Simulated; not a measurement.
**Dielectric function and optical constants of ZnS (Wurtzite-2H)**

Aim: the dielectric function of ZnS (Wurtzite-2H), and the optical constants that follow from it. The cell comes from an older database entry, whose edges can differ from later determinations, mostly by under a per cent.

Method: DFT, PBE, plane-wave PAW, default files, scalar-relativistic, independent-particle optical response without local fields.

The database entry behind the starting cell differs from later determinations by our own check (about 0.4 % short), so it need not match the best structure at ambient conditions.

## 1. The structure

The structure is hexagonal, space group P6_3mc (No. 186). Conventional cell: a = 3.811 Å, b = 3.811 Å, c = 6.234 Å, α = 90.00°, β = 90.00°, γ = 120.00°. Zn has 4 S at 2.31 to 2.40 Å nearest. Nearest to S lie 4 Zn at 2.31 to 2.40 Å. Farther neighbours and most contacts between anions are not listed.

## 2. Ground state and bands

First the ground state: is it a metal or has it a gap?

This step: DFT, PBE, plane-wave PAW, default files, scalar-relativistic, ground state.

Contents of input.yaml:

```yaml
crystal:
  lattice:
    - [3.811, 0.0, 0.0]
    - [-1.9055, 3.3004228138, 0.0]
    - [0.0, 0.0, 6.234]
  atoms:
    - { symbol: Zn, position: [0.6666666667, 0.3333333333, 0.5] }
    - { symbol: Zn, position: [0.3333333333, 0.6666666667, 0.0] }
    - { symbol: S, position: [0.6666666667, 0.3333333333, 0.885] }
    - { symbol: S, position: [0.3333333333, 0.6666666667, 0.385] }
kpoints:
  mp_grid: { grid: [7, 7, 4] }
  band_path:
    path:
      - [[0.0, 0.0, 0.0], [0.5, 0.0, 0.0], [0.33333333, 0.33333333, 0.0], [0.0, 0.0, 0.0], [0.0, 0.0, 0.5], [0.5, 0.0, 0.5], [0.33333333, 0.33333333, 0.5], [0.0, 0.0, 0.5]]
      - [[0.5, 0.0, 0.5], [0.5, 0.0, 0.0]]
      - [[0.33333333, 0.33333333, 0.0], [0.33333333, 0.33333333, 0.5]]
    npoints: 6
scf:
  occupations: { method: fermi_dirac, width: 0.05 }
  n_extra_bands: 8
hamiltonian:
  xc: pbe
  pseudopotentials: { kind: paw }
output:
  forces: true
  stress: true
  populations: true
  write_bands: true
  write_density: true
  write_potential: true
  elf: true
  volumetric_format: npy
```

Run with:

```sh
dft run input.yaml --threads 4 --pin off --max-ram 8192MiB --backend cpu --events-out ev --progress --plain --runs-dir out
```

Then come: spectrum; static response with local fields. Settings of the main run: response mesh 12×12×5, line width 0.2 eV, cutoff 420 eV, fixed occupations.

What does the calculation give for the gap on the path; least direct gap on the path; electronic dielectric constant ε∞, mean over x, y and z; and absorption onset, first axis?

Light drives vertical transitions, so the absorption sets in only above the least direct gap, 2.25 eV, apart from the broadening. At this level (PBE, independent particles) ZnS has a mean ε∞ = 6.25 (5.86 with local fields) and n = 2.52 at 1550 nm (E ∥ x); absorption sets in near 2.3 eV, and Im ε peaks at 6.9 eV (E ∥ x). The gap on the path is direct, 2.25 eV.

| Quantity | Value |
| --- | --- |
| gap on the path | 2.25 eV |
| least direct gap on the path | 2.25 eV |
| electronic dielectric constant ε∞, mean over x, y and z (by symmetry where fewer were run) (independent particles) | 6.25 |
| absorption onset, first axis (α over 10⁴ cm⁻¹, or the direct gap if that lies higher) | 2.28 eV |
| main peak of Im epsilon, first axis | 6.93 eV |
| centre of weight of the strongest loss peak in the window, first axis | 18.1 eV |
| photocurrent from vertical transitions in a film 500 nm thick on a perfect mirror (two passes), AM1.5G, no front reflection, all carriers collected | 8.91 mA/cm² |
| electronic dielectric constant ε∞, mean over x, y and z (by symmetry where fewer were run) (static response with local fields) | 5.86 |

The absorption coefficient passes 10⁴ cm⁻¹ at 2.28 eV, inside the visible range. The strongest loss structure up to 22 eV has its centre of weight at 18.1 eV; a free-electron gas of the 18.0 electrons in the f-sum would put its plasmon at 17.8 eV. Distinct maxima of Im ε, read by a parabola through the highest points, lie at 5.41 eV (11), 5.84 eV (11) and 6.93 eV (12) for E ∥ x or y. The f-sum over the summed bands holds 18.0 of the cell's 36 electrons outside the frozen cores, 4 of which lie in bands more than 12 eV below the Fermi level, whose transitions come at higher energies. Up to 22 eV the strength has a mean oscillator energy of 7.3 eV, close to the main peak. A film 1 µm thick would pass 31 % of daylight and look orange in transmission (x = 0.541, y = 0.438). A larger true gap would move the edge to shorter wavelengths and change the colour. With local fields and the functional's kernel the static response is 5.86 against 6.25 for independent particles (-6 %). In the base spectrum excitons and phonon-assisted transitions are missing, and so are local fields; PBE gaps are as a rule too small, which pulls the onset down and ε∞ up. In the base run ε includes the program's bounded estimate of what the bands above those summed add.

Measured cost of this study's runs, whether or not they are used above (PBE, ZnS, 4 atoms, k-mesh 7×7×4, cutoff 420 eV), all on 4 threads of AMD EPYC 9R45 (Zen 5), shared host:

| run | dense mesh | wall time |
| --- | --- | --- |
| SCF and bands | – | 0.86 s |
| SCF and optical response | 12×12×5 | 16 s |
| dielectric response | – | 12 s |

[Logs are printed without paths, hosts, clocks, repeated set-up lines and the standing remarks that a program may print on its own settings, such as how far it seeks lower states.]

[Hosts, paths, dates, database ids (printed as entryN), source tags and the programs' standing remarks are cut or masked in the printed files.]
